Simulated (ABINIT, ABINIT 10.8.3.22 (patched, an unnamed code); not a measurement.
# SiC (F-43m): G0W0 with ABINIT, start to end

Aim: the G0W0 gap of SiC (F-43m) on PBE, step by step.

Calculated with ABINIT 10.8.3.22 (patched build); PBE and many-body steps on it, plane waves.

**What was measured.**

- Gap 2.4 eV: Tauc optical (indirect) gap of annealed polycrystalline 3C-SiC; UV-VIS spectroscopic ellipsometry, Tauc analysis; film (CVD ultrathin polycrystalline film, annealed, about 5 nm grains) (“On-Demand CMOS-Compatible Fabrication of Ultrathin Self-Aligned SiC Nanowire Arrays”, 2018, pmc:6267454).

- Gap 2.39 eV: band gap at cryogenic temperature; bulk crystal (literature value) (quoted in “Silicon carbide diodes for neutron detection”, 2020, arxiv:2009.14696).

## 1. The starting structure

The structure is cubic, space group F-43m (No. 216). The conventional cell has a = 4.358 Å, b = 4.358 Å, c = 4.358 Å, α = 90.00°, β = 90.00°, γ = 90.00°. Nearest to Si lie 4 C at 1.89 Å. C has 4 Si at 1.89 Å nearest. Farther neighbours are not listed.

The cell and positions come from the Crystallography Open Database and are kept as given unless a step says otherwise.

## 2. Ground state

This step: ABINIT 10.8.3.22 (patched build); DFT, PBE, plane waves, norm-conserving pseudopotentials.

The ground-state density comes first.

The input, run.abi:

```
acell 3*1.0 Angstrom
rprim 
  -0.000000000000 2.179000000000 2.179000000000
  2.179000000000 -0.000000000000 2.179000000000
  2.179000000000 2.179000000000 -0.000000000000
ntypat 2
znucl 14 6
natom 2
typat 1 2
xred 
  0.000000000000 0.000000000000 0.000000000000
  0.250000000000 0.250000000000 0.250000000000
pp_dirpath "pseudos"
pseudos "Si.upf, C.upf"
ecut 37
ngkpt 8 8 8
nshiftk 1
shiftk 0 0 0
kptopt 1
chksymbreak 0
nband 9
occopt 1
tolvrs 1e-10
nstep 60
prtwf 0
optforces 0
optstress 0
indata_prefix "in"
outdata_prefix "out"
tmpdata_prefix "tmp"
```

Started as:

```console
> abinit run.abi > log
```

Numbers of over 12 decimals in the logs are rounded to 6 here.

What it wrote:

```text
.Version 10.8.3.22 of ABINIT. v10.8.2 released Aug 2026.

 Symmetries : space group F-4 3 m (#216); Bravais cF (face-center cubic)
================================================================================
 Values of the parameters that define the memory need of the present run
     intxc =       0    ionmov =       0      iscf =       7    lmnmax =       6
     lnmax =       6     mgfft =      32  mpssoang =       3    mqgrid =    3001
     natom =       2  nloc_mem =       1    nspden =       1   nspinor =       1
    nsppol =       1      nsym =      24    n1xccc =    2501    ntypat =       2
    occopt =       1   xclevel =       2
-    mband =           9        mffmem =           1         mkmem =          29
       mpw =        1514          nfft =       32768          nkpt =          29
================================================================================
  Rough estimation (10% accuracy) of disk space for files :
================================================================================

--------------------------------------------------------------------------------
------------- Echo of variables that govern the present computation ------------
--------------------------------------------------------------------------------
 -outvars: echo values of preprocessed input variables --------
            acell      1.8897261259E+00  1.8897261259E+00  1.8897261259E+00 Bohr

      chksymbreak           0
             ecut      3.70000000E+01 Hartree
-          fftalg         112

              ixc     -101130
              kpt      0.00000000E+00  0.00000000E+00  0.00000000E+00
                       1.25000000E-01  0.00000000E+00  0.00000000E+00
                       2.50000000E-01  0.00000000E+00  0.00000000E+00
                       3.75000000E-01  0.00000000E+00  0.00000000E+00
                       5.00000000E-01  0.00000000E+00  0.00000000E+00
                       1.25000000E-01  1.25000000E-01  0.00000000E+00
                       2.50000000E-01  1.25000000E-01  0.00000000E+00
                       3.75000000E-01  1.25000000E-01  0.00000000E+00
                       5.00000000E-01  1.25000000E-01  0.00000000E+00
   [... 18 further rows ...]
                      -3.75000000E-01  5.00000000E-01  1.25000000E-01
                      -2.50000000E-01  5.00000000E-01  2.50000000E-01
         kptrlatt        8    0    0      0    8    0      0    0    8
          kptrlen      4.65866071E+01
P           mkmem          29
            natom           2
            nband           9
            ngfft          32      32      32
             nkpt          29
            nstep          60
             nsym          24
           ntypat           2
              occ      2.000000  2.000000  2.000000  2.000000  0.000000  0.000000
[...]
optforces           0
        optstress           0
            prtwf           0
            rprim     -0.0000000000E+00  2.1790000000E+00  2.1790000000E+00
[...]
spgroup         216

           tolvrs      1.00000000E-10

             xred      0.0000000000E+00  0.0000000000E+00  0.0000000000E+00
[...]
znucl       14.00000    6.00000

================================================================================

 chkinp: Checking input parameters for consistency.

================================================================================
== DATASET  1 ==================================================================
-   mpi_nproc: 1, omp_nthreads: -1 (-1 if OMP is not activated)

--- !DatasetInfo
iteration_state: {dtset: 1, }
dimensions: {natom: 2, nkpt: 29, mband: 9, nsppol: 1, nspinor: 1, nspden: 1, mpw: 1514, }
cutoff_energies: {ecut:  37.0, pawecutdg:  -1.0, }
electrons: {nelect:   8.00000000E+00, charge:   0.00000000E+00, occopt:   1.00000000E+00, tsmear:   1.00000000E-02, }

 Real(R)+Recip(G) space primitive vectors, cartesian coordinates (Bohr,Bohr^-1):
 R(1)=  0.0000000  4.1177132  4.1177132  G(1)= -0.1214266  0.1214266  0.1214266
 R(2)=  4.1177132  0.0000000  4.1177132  G(2)=  0.1214266 -0.1214266  0.1214266
 R(3)=  4.1177132  4.1177132  0.0000000  G(3)=  0.1214266  0.1214266 -0.1214266
 Unit cell volume ucvol=  1.3963629E+02 bohr^3
 Angles (23,13,12)=  6.00000000E+01  6.00000000E+01  6.00000000E+01 degrees

 getcut: wavevector=  0.0000  0.0000  0.0000  ngfft=  32  32  32
         ecut(hartree)=     37.000   => boxcut(ratio)=   2.00684

--- Pseudopotential description ------------------------------------------------
- Si Generated using ONCVPSP code by D. R. Hamann
- 14.00000   4.00000  171031                  znucl, zion, pspdat
12 -101130 2 -1 1510                          pspcod,pspxc,lmax,lloc,mmax
     nproj     2     2     2
  pspatm : epsatm=    9.34321561
         --- l  ekb(1:nproj) -->
[...]
pspatm: atomic psp has been read  and splines computed

- C Generated using ONCVPSP code by D. R. Hamann
-  6.00000   4.00000  171031                  znucl, zion, pspdat
12 -101130 1 -1 1248                          pspcod,pspxc,lmax,lloc,mmax
     nproj     2     2     0
  pspatm : epsatm=    4.31346680
         --- l  ekb(1:nproj) -->
[...]
1   -4.199961   -0.877517
 pspatm: atomic psp has been read  and splines computed

   1.09253459E+02                                ecore*ucvol(ha*bohr**3)
--------------------------------------------------------------------------------

_setup2: Arith. and geom. avg. npw (full set) are    1500.803    1500.779

================================================================================

--- !BeginCycle
iteration_state: {dtset: 1, }
solver: {iscf: 7, nstep: 60, nline: 4, wfoptalg: 0, }
tolerances: {tolvrs: 1.00E-10, }

     iter   Etot(hartree)      deltaE(h)  residm     vres2
 ETOT  1  -10.168909568532    -1.017E+01 1.492E-01 3.560E+02
 ETOT  2  -10.231491617092    -6.258E-02 4.611E-03 1.493E+02
 ETOT  3  -10.269767516249    -3.828E-02 1.428E-01 1.358E-01
 ETOT  4  -10.269786963279    -1.945E-05 4.462E-02 3.686E-03
 ETOT  5  -10.269787210627    -2.473E-07 7.191E-05 1.612E-04
 ETOT  6  -10.269787226935    -1.631E-08 1.202E-03 9.974E-07
 ETOT  7  -10.269787227057    -1.217E-10 5.882E-03 9.720E-09
 ETOT  8  -10.269787227058    -8.828E-13 2.099E-03 2.203E-10
 ETOT  9  -10.269787227058    -1.013E-13 3.861E-03 3.480E-12

 At SCF step    9       vres2   =  3.48E-12 < tolvrs=  1.00E-10 =>converged.

--- !ResultsGS
iteration_state: {dtset: 1, }
comment   : Summary of ground state results
lattice_vectors:
- [ -0.0000000,   4.1177132,   4.1177132, ]
- [  4.1177132,  -0.0000000,   4.1177132, ]
- [  4.1177132,   4.1177132,  -0.0000000, ]
lattice_lengths: [   5.82333,    5.82333,    5.82333, ]
lattice_angles: [ 60.000,  60.000,  60.000, ] # degrees, (23, 13, 12)
lattice_volume:   1.3963629E+02
convergence: {deltae: -1.013E-13, res2:  3.480E-12, residm:  3.861E-03, diffor:  0.000E+00, }
etotal    :  -1.02697872E+01
entropy   :   0.00000000E+00
fermie    :   2.51183540E-01
cartesian_stress_tensor: null
pressure_GPa: null
xred      :
- [  0.0000E+00,   0.0000E+00,   0.0000E+00, Si]
- [  2.5000E-01,   2.5000E-01,   2.5000E-01,  C]
cartesian_forces: null
force_length_stats: {min: null, max: null, mean: null, }

 Integrated electronic density in atomic spheres:
 ------------------------------------------------
 Atom  Sphere_radius  Integrated_density
    1        2.00000          1.92719290
    2        2.00000          4.23371404
================================================================================

 ----iterations are completed or convergence reached----

 Mean square residual over all n,k,spin=   14.795E-06; max=  38.608E-04
 reduced coordinates (array xred) for    2 atoms
       0.000000000000      0.000000000000      0.000000000000
       0.250000000000      0.250000000000      0.250000000000
 rms dE/dt=  0.0000E+00; max dE/dt=  0.0000E+00; dE/dt below (all hartree)
    1       0.000000000000      0.000000000000      0.000000000000
    2       0.000000000000      0.000000000000      0.000000000000

 cartesian coordinates (angstrom) at end:
    1      0.000000     0.000000     0.000000
    2      1.089500     1.089500     1.089500
 length scales=  1.889726125908  1.889726125908  1.889726125908 bohr
              =  1.000000000000  1.000000000000  1.000000000000 angstroms
 prteigrs : about to open file out_EIG
 Fermi (or HOMO) energy (hartree) =   0.25118   Average Vxc (hartree)=  -0.41495
 Eigenvalues (hartree) for nkpt=  29  k points:
 kpt#   1, nband=  9, wtk=  0.00195, kpt=  0.0000  0.0000  0.0000 (reduced coord)
  -0.31511    0.25118    0.25118    0.25118    0.47989    0.51987    0.51987    0.51987
   0.78510
 prteigrs : prtvol=0 or 1, do not print more k-points.

--- !EnergyTerms
iteration_state     : {dtset: 1, }
comment             : Components of total free energy in Hartree
kinetic             :  5.89032805913912E+00
hartree             :  1.16700143504622E+00
xc                  : -3.77898474893226E+00
Ewald energy        : -1.04656108775139E+01
psp_core            :  7.82414532507906E-01
local_psp           : -4.12559242220317E+00
non_local_psp       :  2.60656794897906E-01
total_energy        : -1.02697872270582E+01
total_energy_eV     : -2.79455146899522E+02
band_energy         :  2.75566795094478E-01

== END DATASET(S) ==============================================================
================================================================================

 -outvars: echo values of variables after computation  --------
           etotal     -1.0269787227E+01
            nband           9
             nkpt          29
          spgroup         216
 [... the other variables as echoed above ...]

 Calculation completed.
```

Wall time 8.4 s (1 MPI rank of Arm Neoverse V2, shared host); peak memory 0.06 GiB.

Numbers from this step:

- total energy: -279.4551 eV
- gap: 1.361 eV
- k of the valence top: 0, 0, 0
- k of the conduction bottom: 0.5, 0.5, 0
- least direct gap: 4.553 eV

The gap is indirect, with the least direct gap 3.19 eV higher.

(Continued in part 2 of 3.)

[Paths, hosts, dates, memory and timing lines, banners, echoed tables and standing remarks are left out of the program output.]

[Logs are printed without paths, hosts, clocks, repeated set-up lines and the standing remarks that a program may print on its own settings, such as how far it seeks lower states.]

[Runs of the session that timed out or met a known fault of the program may be left out.]

[Hosts, paths, dates, database ids (printed as entryN), source tags and the programs' standing remarks are cut or masked in the printed files.]

[G0W0 gaps are taken among the corrected bands and points alone; a level outside them can change the order at an edge.]

[Where the unnamed code stands beside ABINIT at settings called matched, ABINIT's density can come from a denser mesh and the files from another edition; pairs whose starting gaps differed by over 0.03 eV were left out, so agreement reads better than it is.]
